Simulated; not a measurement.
**Screening in Ga2Se3 (Cc)**

Wanted: ε∞ of Ga2Se3 (Cc) from perturbation theory, a sum over states and the RPA step of G0W0, with cost.

Main program and level: unnamed code; linear response on LDA, plane waves, PAW.

### Step 1. The structure

The structure is monoclinic, space group Cc (No. 9). Conventional cell: a = 6.660 Å, b = 11.650 Å, c = 6.660 Å, α = 90.00°, β = 108.12°, γ = 90.00°. Nearest to Ga lie 4 Se at 2.32 to 2.47 Å. Nearest to Ga lie 4 Se at 2.34 to 2.48 Å. Nearest to Se lie 3 Ga at 2.47 Å. Se has 3 Ga at 2.42 to 2.48 Å nearest. Nearest to Se lie 2 Ga at 2.32 to 2.34 Å. Farther neighbours and most contacts between anions are not listed.

The cell and positions come from the Crystallography Open Database and are kept as given unless a step says otherwise.

### Step 2. Response to a homogeneous field

The response to a uniform field gives ε∞, a yardstick for the screening that GW builds on its mesh.

This step: dielectric response by perturbation theory, LDA, plane waves, PAW; PAW set soft_1.

The input, input.yaml:

```yaml
crystal:
  lattice:
    - [3.33, -5.825, 0.0]
    - [3.33, 5.825, 0.0]
    - [-2.0713146338, 0.0, 6.3297121331]
  atoms:
    - { symbol: Ga, position: [0.2131, 0.7267, 0.9967] }
    - { symbol: Ga, position: [0.7267, 0.2131, 0.4967] }
    - { symbol: Ga, position: [0.5798, 0.4202, 0.0] }
    - { symbol: Ga, position: [0.4202, 0.5798, 0.5] }
    - { symbol: Se, position: [0.6161, 0.1017, 0.1073] }
    - { symbol: Se, position: [0.1017, 0.6161, 0.6073] }
    - { symbol: Se, position: [0.2504, 0.414, 0.1116] }
    - { symbol: Se, position: [0.414, 0.2504, 0.6116] }
    - { symbol: Se, position: [0.9481, 0.7895, 0.1368] }
    - { symbol: Se, position: [0.7895, 0.9481, 0.6368] }
kpoints:
  mp_grid: { grid: [4, 4, 4] }
hamiltonian:
  xc: lda
  pseudopotentials: { kind: paw, paw: { folder: soft_1 }, xc_functional: pbe }
scf:
  occupations: { method: fixed }
dielectric: {}
```

Launch:

```
$ dft run input.yaml --threads 3 --pin off --max-ram 92160MiB --backend cuda --events-out ev --progress --plain --runs-dir out --devices 1 --max-vram 13GiB
```

Numbers of over 12 decimals in the logs are rounded to 6 here.

The program printed:

```text
GPUs: using 1 of 1 available (devices: 1).
Engine: dft, x86_64-unknown-linux-gnu
Pseudopotentials: kind: paw
Pseudopotential: Ga, paw, valence charge 13, recommended cutoff 420 eV (normal), soft_1/Ga.paw
Pseudopotential: Se, paw, valence charge 16, recommended cutoff 420 eV (normal), soft_1/Se.paw
Functional definition: SPW92
  exchange = slater_x
  correlation = pw_c
device memory: the entry about to start is reckoned to put 5.0 GiB on a device that reports 53.8 GiB free (of which the cap on the GPU budget leaves the run 13.0 GiB)
GPU FFT provider: cuFFT
GPU libraries: cuBLAS 13.8.2, cuFFT 12.4.0, cuSOLVER 12.3.4
Crystal: 10 atoms, lattice volume = 245.558 Å³
Basis set: ecut = 420 eV, 4803 PW (Γ), exchange–correlation on 90×90×96 points (8 copies of the dense FFT grid, shifted against one another)
Bands: 89, of which v1, the nominal top of the filled ones, is band 74 counted from 1 (73 counted from 0)
Symmetry: 2 space group operations
k-points: 36 of 64 (irreducible under 1 space group operation, time reversal used)
Non-local potential: Ga, projectors of the file, l = 0: 2, l = 1: 2, l = 2: 3, l = 3: 1
Non-local potential: Se, projectors of the file, l = 0: 2, l = 1: 2, l = 2: 3, l = 3: 1
PAW form: soft (Blöchl's): semilocal exchange-correlation on the pseudo side does not see the compensation charge
PAW frozen core: Ga, regenerated for the run's functional, and the local potential with it (the file was generated under x = pbe(κ = 0.804, μ = 0.219515), c = pbe(β = 0.066725))
PAW frozen core: Se, regenerated for the run's functional, and the local potential with it (the file was generated under x = pbe(κ = 0.804, μ = 0.219515), c = pbe(β = 0.066725))
PAW one-centre angular grid: Ga, 590 points (default); XC on 64 Gauss nodes
PAW one-centre angular grid: Se, 590 points (default); XC on 64 Gauss nodes
Initial density: superposition of atomic densities (chi_scale 0.1, normalization cell, long waves kept (reshape's long-wave potential 0.06 eV rms))
Initial wavefunctions: pseudopotential atomic-orbital guess
GPU buffer pool allocated for 97200 grid points (all kernels)
GPU transforms: local potential and band sums: pruned to the plane-wave sphere, on 45×45×45
Functional: x = slater, c = lda
SCF iter   1: F=—  HF=-47135.290467 eV  |F-HF|=—  |Δ(HF+E_count)|=         —  Δρ=5.36e-2  dr2=6.36e0  ethr=3.10e-3  ⟨swp⟩=4.8  Hψ=9838  notcnv=0  defer=460
preconditioner: auto → Resta (q_TF=auto, 2.508 Å⁻¹)  ε∞=3.1  [insulator: Δε(μ)=0.953 eV  Ē_g=15.209 eV  n_scr=64 (ndim 8)  ℏωp=22.2 eV  f_vac=0.016  ε∞_Penn≈3.1]
SCF iter   2: F=—  HF=-47133.458974 eV  |F-HF|=—  |Δ(HF+E_count)|=    1.83e0  Δρ=2.20e-2  dr2=8.76e-1  ethr=3.10e-3  ⟨swp⟩=2.0  Hψ=5475  notcnv=0  defer=390
SCF iter   3: F=—  HF=-47133.014706 eV  |F-HF|=—  |Δ(HF+E_count)|=   4.44e-1  Δρ=9.66e-3  dr2=1.79e-1  ethr=5.92e-4  ⟨swp⟩=2.0  Hψ=4543  notcnv=0  defer=428
SCF iter   4: F=—  HF=-47132.926142 eV  |F-HF|=—  |Δ(HF+E_count)|=   8.86e-2  Δρ=2.05e-3  dr2=1.19e-2  ethr=1.21e-4  ⟨swp⟩=2.3  Hψ=4525  notcnv=0  defer=466
SCF iter   5: F=—  HF=-47132.929729 eV  |F-HF|=—  |Δ(HF+E_count)|=   3.59e-3  Δρ=6.34e-4  dr2=1.31e-3  ethr=8.07e-6  ⟨swp⟩=2.0  Hψ=4503  notcnv=0  defer=468
SCF iter   6: F=—  HF=-47132.929142 eV  |F-HF|=—  |Δ(HF+E_count)|=   5.86e-4  Δρ=1.58e-4  dr2=9.96e-5  ethr=8.87e-7  ⟨swp⟩=2.0  Hψ=5583  notcnv=0  defer=468
SCF iter   7: F=—  HF=-47132.929086 eV  |F-HF|=—  |Δ(HF+E_count)|=   5.65e-5  Δρ=6.72e-5  dr2=9.82e-6  ethr=6.73e-8  ⟨swp⟩=2.0  Hψ=5511  notcnv=0  defer=357
SCF iter   8: F=—  HF=-47132.929504 eV  |F-HF|=—  |Δ(HF+E_count)|=   4.18e-4  Δρ=2.17e-5  dr2=1.79e-6  ethr=6.63e-9  ⟨swp⟩=2.0  Hψ=5868  notcnv=0  defer=357
SCF iter   9: F=—  HF=-47132.929503 eV  |F-HF|=—  |Δ(HF+E_count)|=   2.98e-7  Δρ=6.98e-6  dr2=1.16e-7  ethr=1.21e-9  ⟨swp⟩=2.0  Hψ=4791  notcnv=0  defer=357
SCF iter  10: F=—  HF=-47132.929503 eV  |F-HF|=—  |Δ(HF+E_count)|=   5.00e-8  Δρ=2.49e-6  dr2=1.36e-8  ethr=7.81e-11  ⟨swp⟩=2.0  Hψ=5511  notcnv=0  defer=357
SCF iter  11: F=—  HF=-47132.929503 eV  |F-HF|=—  |Δ(HF+E_count)|=   6.56e-9  Δρ=1.46e-6  dr2=4.67e-9  ethr=9.18e-12  ⟨swp⟩=2.0  Hψ=4791  notcnv=0  defer=357
SCF iter  12: F=—  HF=-47132.929503 eV  |F-HF|=—  |Δ(HF+E_count)|=   1.56e-9  Δρ=3.34e-7  dr2=3.68e-10  ethr=3.16e-12  ⟨swp⟩=2.0  Hψ=4791  notcnv=0  defer=357
SCF iter  13: F=—  HF=-47132.929503 eV  |F-HF|=—  |Δ(HF+E_count)|=  1.09e-10  Δρ=1.55e-7  dr2=6.48e-11  ethr=1.00e-12  ⟨swp⟩=10.3  Hψ=14781  notcnv=0
SCF iter  14: F=-47132.929503 eV  HF=-47132.929503 eV  |F-HF|=2.18e-11  |Δ(HF+E_count)|=  3.64e-11  Δρ=7.03e-8  dr2=1.10e-11  ethr=1.00e-12  ⟨swp⟩=3.0  Hψ=7272  notcnv=0
SCF 1 converged in 14 iterations: F = -47132.929503 eV  dr2 = 1.10e-11
  greatest PAW one-centre occupation: 1.000 electrons in one spin orbital (limit 2), on the Se atom at site 9 (counted from 0), in its partial waves of l = 2
the response reads at least the filled bands of the reference SCF and the lowest empty band at each k-point, and that SCF's band table does not vouch for those bands. The notice of the band table in this run's record says why
device memory: the entry about to start is reckoned to put 1.4 GiB on a device that reports 57.3 GiB free (of which the cap on the GPU budget leaves the run 12.8 GiB)
NSCF: frozen V_eff on 1 k-points
device memory: the entry about to start is reckoned to put 1.4 GiB on a device that reports 57.3 GiB free (of which the cap on the GPU budget leaves the run 12.8 GiB)
NSCF: frozen V_eff on 1 k-points
device memory: the entry about to start is reckoned to put 1.4 GiB on a device that reports 57.3 GiB free (of which the cap on the GPU budget leaves the run 12.8 GiB)
NSCF: frozen V_eff on 1 k-points
device memory: the entry about to start is reckoned to put 0.1 GiB (of the 0.4 GiB reckoned in all, the device holds 0.3 GiB already) on a device that reports 57.3 GiB free (of which the cap on the GPU budget leaves the run 12.8 GiB)
device memory: the entry about to start is reckoned to put 4.0 GiB (of the 4.3 GiB reckoned in all, the device holds 0.3 GiB already) on a device that reports 57.2 GiB free (of which the cap on the GPU budget leaves the run 12.8 GiB)
DFPT response loops at Γ: preconditioner auto → Resta (q_TF=auto, 2.508 Å⁻¹)  ε∞=7.8 (no band partly filled); β = 1.00, the filter's whole step (`scf.mixing.beta` (0.50) is not read by the response loops at its default; to damp them type it under 1.00, their step now; it binds the ground state too); Broyden in place of MSR1
── the response to a field inside a basis, on 10×10×10 k-points: an SCF that follows is theirs, and a resumed run solves both again ──
device memory: the entry about to start is reckoned to put 3.3 GiB on a device that reports 58.8 GiB free (of which the cap on the GPU budget leaves the run 12.7 GiB)
GPU FFT provider: cuFFT
GPU libraries: cuBLAS 13.8.2, cuFFT 12.4.0, cuSOLVER 12.3.4
Bands: 75, of which v1, the nominal top of the filled ones, is band 74 counted from 1 (73 counted from 0)
k-points: 275 of 1000 (time reversal used)
Initial density: handed on by an earlier stage of this run
Initial wavefunctions: pseudopotential atomic-orbital guess (no wavefunctions were taken with the density)
GPU buffer pool allocated for 97200 grid points (all kernels)
GPU transforms: band sums: pruned to the plane-wave sphere, on 45×45×45
Eigensolver: Dense (275 Hₖ)
SCF iter   1: F=—  HF=-47132.801883 eV  |F-HF|=—  |Δ(HF+E_count)|=         —  Δρ=3.56e-4  dr2=9.89e-5  ethr=1.00e-1
preconditioner: auto → Resta (q_TF=auto, 2.508 Å⁻¹)  ε∞=4.5  [insulator: Δε(μ)=1.179 eV  Ē_g=11.879 eV  n_scr=64 (ndim 8)  ℏωp=22.2 eV  f_vac=0.064  ε∞_Penn≈4.5]
SCF iter   2: F=—  HF=-47132.801855 eV  |F-HF|=—  |Δ(HF+E_count)|=   2.79e-5  Δρ=1.92e-4  dr2=3.70e-5  ethr=6.68e-8
SCF iter   3: F=—  HF=-47132.801861 eV  |F-HF|=—  |Δ(HF+E_count)|=   5.80e-6  Δρ=9.75e-5  dr2=1.10e-5  ethr=2.50e-8
SCF iter   4: F=—  HF=-47132.801863 eV  |F-HF|=—  |Δ(HF+E_count)|=   1.99e-6  Δρ=1.01e-5  dr2=3.14e-7  ethr=7.46e-9
SCF iter   5: F=-47132.801863 eV  HF=-47132.801863 eV  |F-HF|=4.09e-8  |Δ(HF+E_count)|=   9.30e-8  Δρ=3.20e-6  dr2=4.21e-8  ethr=2.12e-10
SCF 1 converged in 5 iterations: F = -47132.801863 eV  dr2 = 4.21e-8
device memory: the entry about to start is reckoned to put 0.1 GiB (of the 2.8 GiB reckoned in all, the device holds 2.7 GiB already) on a device that reports 52.4 GiB free (of which the cap on the GPU budget leaves the run 10.5 GiB)
DFPT response loops at Γ: preconditioner auto → Resta (q_TF=auto, 2.508 Å⁻¹)  ε∞=7.1 (no band partly filled); β = 1.00, the filter's whole step (`scf.mixing.beta` (0.50) is not read by the response loops at its default; to damp them type it under 1.00, their step now; it binds the ground state too); Broyden in place of MSR1
WARN: field response: inside a basis, on 10×10×10 points, no mesh in reach settles it: take ε∞, Z* and everything formed from them with what they may err, as stated (eps_inf_uncertainty, zstar_uncertainty_e), and compare with field_mesh: kpoints on a denser kpoints.mp_grid
SCF converged after 14 iterations
Free energy (F): -47132.929503 eV
Harris-Foulkes:  -47132.929503 eV  (|F-HF|=2.18e-11)
Internal energy: -47132.929503 eV  (E = F + TS)
E sigma→0 (E₀):  -47132.929503 eV
Fermi energy:    6.506631 eV
--- Per-component energies (eV) ---
  E_band       = -2749.663296
  E_kinetic    = 1113.720897
  E_local      = -23001.661108  (includes V_loc(G=0)·N_el)
  E_nonlocal   = -2465.461537
  E_hartree    = 12591.250962
  E_xc         = -758.739956
  E_vxc        = -766.409744  (∫ρ·V_xc dr)
  E_paw        = -19940.418652  (= ΣΔE_a)
  E_vpaw       = -2812.350613  (= ΣTr[D̂ρ^β])
  E_aug_tail   = -0.003135  (compensation charges beyond the density's cutoff)
  E_ewald      = -14691.835058
  E_core_change = 20.218085  (= ΣΔE_core)
  E_smearing   = -0.000000  (= −TS)
  E_closure    = 0.000000  (closes the sum)
  Σ components = -47132.929503   (vs F -47132.929503, Δ=0.00e0)
--- Band table (eV; the first three rows and the last of 36) ---
  k-point 0: bands = [... 70 lower, 5.5220, 5.9975, 6.3192, 6.5066, 7.4963, 8.1118, 8.9079, 9.3700, ... 11 higher]
  k-point 1: bands = [... 70 lower, 5.4900, 5.6575, 6.0953, 6.2434, 8.2809, 8.3312, 9.0861, 9.3819, ... 11 higher]
  k-point 2: bands = [... 70 lower, 5.5654, 5.5654, 6.0936, 6.0936, 8.5299, 8.5299, 9.1756, 9.1756, ... 11 higher]
  k-point 35: bands = [... 70 lower, 4.7538, 4.7538, 5.6496, 5.6496, 9.0527, 9.0527, 9.2351, 9.2351, ... 11 higher]
--- Dielectric response (ions clamped): 3 representative field directions + reference, inside a basis on a mesh of 1000 k-points (Σ response iterations 18) ---
  ε∞ (high-frequency dielectric tensor):
        8.333960     0.000000    -0.198394
        0.000000     8.314999     0.000000
       -0.198394     0.000000     8.880842
  Born effective charges Z* (e; rows j = field, columns β = displacement):
    site 0:
         2.57007   -0.57872    0.09235
         0.57417    2.61707    0.40894
         0.20845   -0.39379    2.70752
    site 1:
         2.57007    0.57872    0.09235
        -0.57417    2.61707   -0.40894
         0.20845    0.39379    2.70752
    site 2:
         2.72382    0.54632   -0.13723
        -0.71468    2.52504   -0.02448
        -0.30388   -0.01921    2.64725
    site 3:
         2.72382   -0.54632   -0.13723
         0.71468    2.52504    0.02448
        -0.30388    0.01921    2.64725
    site 4:
        -2.13079   -0.57762   -0.26572
        -0.42387   -1.28829    0.51270
        -0.28122    0.55748   -1.95421
    site 5:
        -2.13079    0.57762   -0.26572
         0.42387   -1.28829   -0.51270
        -0.28122   -0.55748   -1.95421
    site 6:
        -1.01592    0.13343    0.39480
         0.02057   -2.27398   -0.11259
         0.48351    0.16020   -2.20689
    site 7:
        -1.01592   -0.13343    0.39480
        -0.02057   -2.27398    0.11259
         0.48351   -0.16020   -2.20689
    site 8:
        -2.14717    0.41580   -0.08420
         0.43615   -1.57984   -0.01989
        -0.10687    0.13012   -1.19367
    site 9:
        -2.14717   -0.41580   -0.08420
        -0.43615   -1.57984    0.01989
        -0.10687   -0.13012   -1.19367
  Z* charge neutrality: 2.321e-2 e pre-enforcement
  solved inside a basis spanned on kpoints, on 10×10×10 k-points, which do not settle them: ε∞ is read to err by 1.3e-1, Z* by 1.0e-1 e (field_mesh: kpoints solves on kpoints); Z* is corrected for what the basis lacks
```

The job ended after 2.8 min (1 × NVIDIA H100 80GB HBM3 (shared by 6 runs) with 3 threads of AMD EPYC 7R13 (Zen 3), shared host; peak memory 19 GiB).

The column dr2 measures how far the density is from self-consistency, as an energy; F and HF (Harris–Foulkes) agree once it is small.

Numbers from this step:

```
stated error of ε∞ : 0.13
```

One over ε∞ averages 0.12, well under the quarter of exact exchange in PBE0, which by this rule of thumb may open the gap too far.

High-frequency dielectric tensor:

```
 8.33  0.00 -0.20
 0.00  8.31  0.00
-0.20  0.00  8.88
```

Born effective charge (e), principal values of the symmetric part by kind of site:

```
atom  atoms with these values    low  middle   high   mean
 Ga1                        2   2.47    2.62   2.80   2.63
 Ga3                        2   2.41    2.57   2.92   2.63
 Se5                        2  -2.37   -2.25  -0.75  -1.79
 Se7                        2  -2.35   -2.28  -0.87  -1.83
 Se9                        2  -2.39   -1.35  -1.18  -1.64
```

In full for Ga3:

```
 2.72  0.55 -0.14
-0.71  2.53 -0.02
-0.30 -0.02  2.65
```

### Step 3. Independent-particle spectrum

The independent-particle spectrum shows where the oscillator strength lies, before excitons and local fields.

This step: independent-particle optics on LDA, plane waves, PAW; PAW set soft_1.

input.yaml, as its differences from that of step 2:

```diff
@@ -23,2 +23,4 @@
   occupations: { method: fixed }
-dielectric: {}
+  n_extra_bands: 168
+output:
+  optics: { e_range: [0, 25], de: 0.1, sigma: 0.2 }
```

The program printed:

```text
[...]
GPUs: using 1 of 1 available (devices: 1).
[...]
GPU FFT provider: cuFFT
GPU libraries: cuBLAS 13.8.2, cuFFT 12.4.0, cuSOLVER 12.3.4
Crystal: 10 atoms, lattice volume = 245.558 Å³
Basis set: ecut = 420 eV, 4803 PW (Γ)
Bands: 242, of which v1, the nominal top of the filled ones, is band 74 counted from 1 (73 counted from 0)
Symmetry: 2 space group operations
[...]
k-points: 24 of 64 (time reversal used)
[...]
GPU buffer pool allocated for 91125 grid points (all kernels)
[...]
SCF iter   1: F=—  HF=-47135.287680 eV  |F-HF|=—  |Δ(HF+E_count)|=         —  Δρ=5.35e-2  dr2=6.35e0  ethr=3.10e-3  ⟨swp⟩=4.3  Hψ=19279  notcnv=0  defer=3926
[...]
SCF iter  13: F=-47132.929497 eV  HF=-47132.929497 eV  |F-HF|=1.46e-11  |Δ(HF+E_count)|=  7.28e-12  Δρ=3.88e-8  dr2=2.99e-12  ethr=1.00e-12  ⟨swp⟩=12.5  Hψ=46988  notcnv=0
SCF 1 converged in 13 iterations: F = -47132.929497 eV  dr2 = 2.99e-12
[...]
Optics k sum: 0 of 24 k-points
Optics k sum: 2 of 24 k-points
[...]
Optics k sum: 24 of 24 k-points
[...]
SCF converged after 13 iterations
Free energy (F): -47132.929497 eV
[...]
Internal energy: -47132.929497 eV  (E = F + TS)
E sigma→0 (E₀):  -47132.929497 eV
Fermi energy:    6.506630 eV
[...]
--- Band table (eV; the first three rows and the last of 24) ---
  k-point 0: bands = [... 70 lower, 5.5220, 5.9975, 6.3192, 6.5066, 7.4963, 8.1118, 8.9079, 9.3700, ... 164 higher]
  k-point 1: bands = [... 70 lower, 5.4900, 5.6575, 6.0953, 6.2434, 8.2809, 8.3312, 9.0861, 9.3819, ... 164 higher]
  k-point 2: bands = [... 70 lower, 5.5654, 5.5654, 6.0936, 6.0936, 8.5299, 8.5299, 9.1756, 9.1756, ... 164 higher]
  k-point 23: bands = [... 70 lower, 4.7538, 4.7538, 5.6496, 5.6496, 9.0527, 9.0527, 9.2351, 9.2351, ... 164 higher]
```

The job ended after 3.9 min (1 × NVIDIA H100 80GB HBM3 (shared by 6 runs) with 3 threads; peak memory 4.3 GiB).

This step gave:

```yaml
eps_infinity_without_local_fields_xx_yy_zz: 9.413, 9.434, 9.833
electrons_in_the_f_sum_xx_yy_zz: 61.25, 61.20, 61.20
bands_in_the_explicit_sum_the_static_value_is_completed_to_all_bands: 242
```

The sum gives ε∞ = 9.41, 9.43 and 9.83 without local fields.

Independent particles, no local fields, Gaussian width 0.2 eV. The ε₂ by photon energy; read off at these points:

```
photon energy (eV)      xx      yy     zz
               0.0       0       0      0
               1.0  0.0586  0.0632  0.415
               2.0    2.53    3.13   5.18
               3.0    8.41    6.41   6.89
               4.0    11.5    11.0   9.50
               5.0    12.4    12.9   12.2
               5.2    12.2    13.9   11.9
               6.0    9.35    9.47   8.70
               7.0    6.32    6.39   6.63
               8.0    4.19    4.24   4.44
               9.0    3.18    3.12   3.33
              10.0    2.33    2.39   2.20
              11.0    1.61    1.61   1.58
              12.0   0.989    1.00   1.11
              13.0   0.709   0.742  0.730
              14.0   0.561   0.579  0.590
              15.0   0.536   0.550  0.572
              16.0   0.414   0.403  0.431
              17.0   0.366   0.377  0.360
              18.0   0.307   0.309  0.308
              19.0   0.301   0.297  0.317
              20.0   0.278   0.287  0.307
              21.0   0.238   0.250  0.257
              22.0   0.195   0.200  0.191
              23.0   0.155   0.155  0.152
              24.0   0.141   0.141  0.140
              25.0   0.119   0.124  0.128
```

Independent particles, no local fields, Gaussian width 0.2 eV. Loss function against photon energy; read off at these points:

```
photon energy (eV)      xx      yy       zz
               0.0       0       0        0
               1.0  5.7e-4  5.9e-4  0.00333
               2.0  0.0151  0.0193   0.0263
               3.0  0.0453  0.0507   0.0465
               4.0  0.0546  0.0545   0.0635
               5.0  0.0766  0.0656   0.0758
               6.0   0.105   0.104    0.111
               7.0   0.132   0.134    0.140
               8.0   0.172   0.181    0.186
               9.0   0.234   0.216    0.216
              10.0   0.258   0.260    0.259
              11.0   0.304   0.299    0.339
              12.0   0.421   0.411    0.438
              13.0   0.625   0.632    0.633
              14.0    1.12    1.10     1.13
              15.0    1.51    1.48     1.48
              16.0    2.17    2.16     2.07
              16.5    2.76    2.87     2.62
              16.6    2.78    2.86     2.69
              17.0    2.68    2.60     2.74
              18.0    2.88    2.86     2.80
              19.0    2.07    2.06     1.99
              20.0    1.74    1.70     1.70
              21.0    1.52    1.52     1.68
              22.0    1.20    1.21     1.22
              23.0   0.724   0.735    0.715
              24.0   0.537   0.530    0.524
              25.0   0.400   0.417    0.420
```

(Part 1 of 2 ends here.)

[Paths, hosts, dates, memory and timing lines, banners, echoed tables and standing remarks are left out of the program output.]

[Logs are printed without paths, hosts, clocks, repeated set-up lines and the standing remarks that a program may print on its own settings, such as how far it seeks lower states.]

[Runs of the session that timed out or met a known fault of the program may be left out.]

[Cells called generated may have been cut or substituted from an entry of the Crystallography Open Database or the Materials Project.]

[Hosts, paths, dates, database ids (printed as entryN), source tags and the programs' standing remarks are cut or masked in the printed files.]
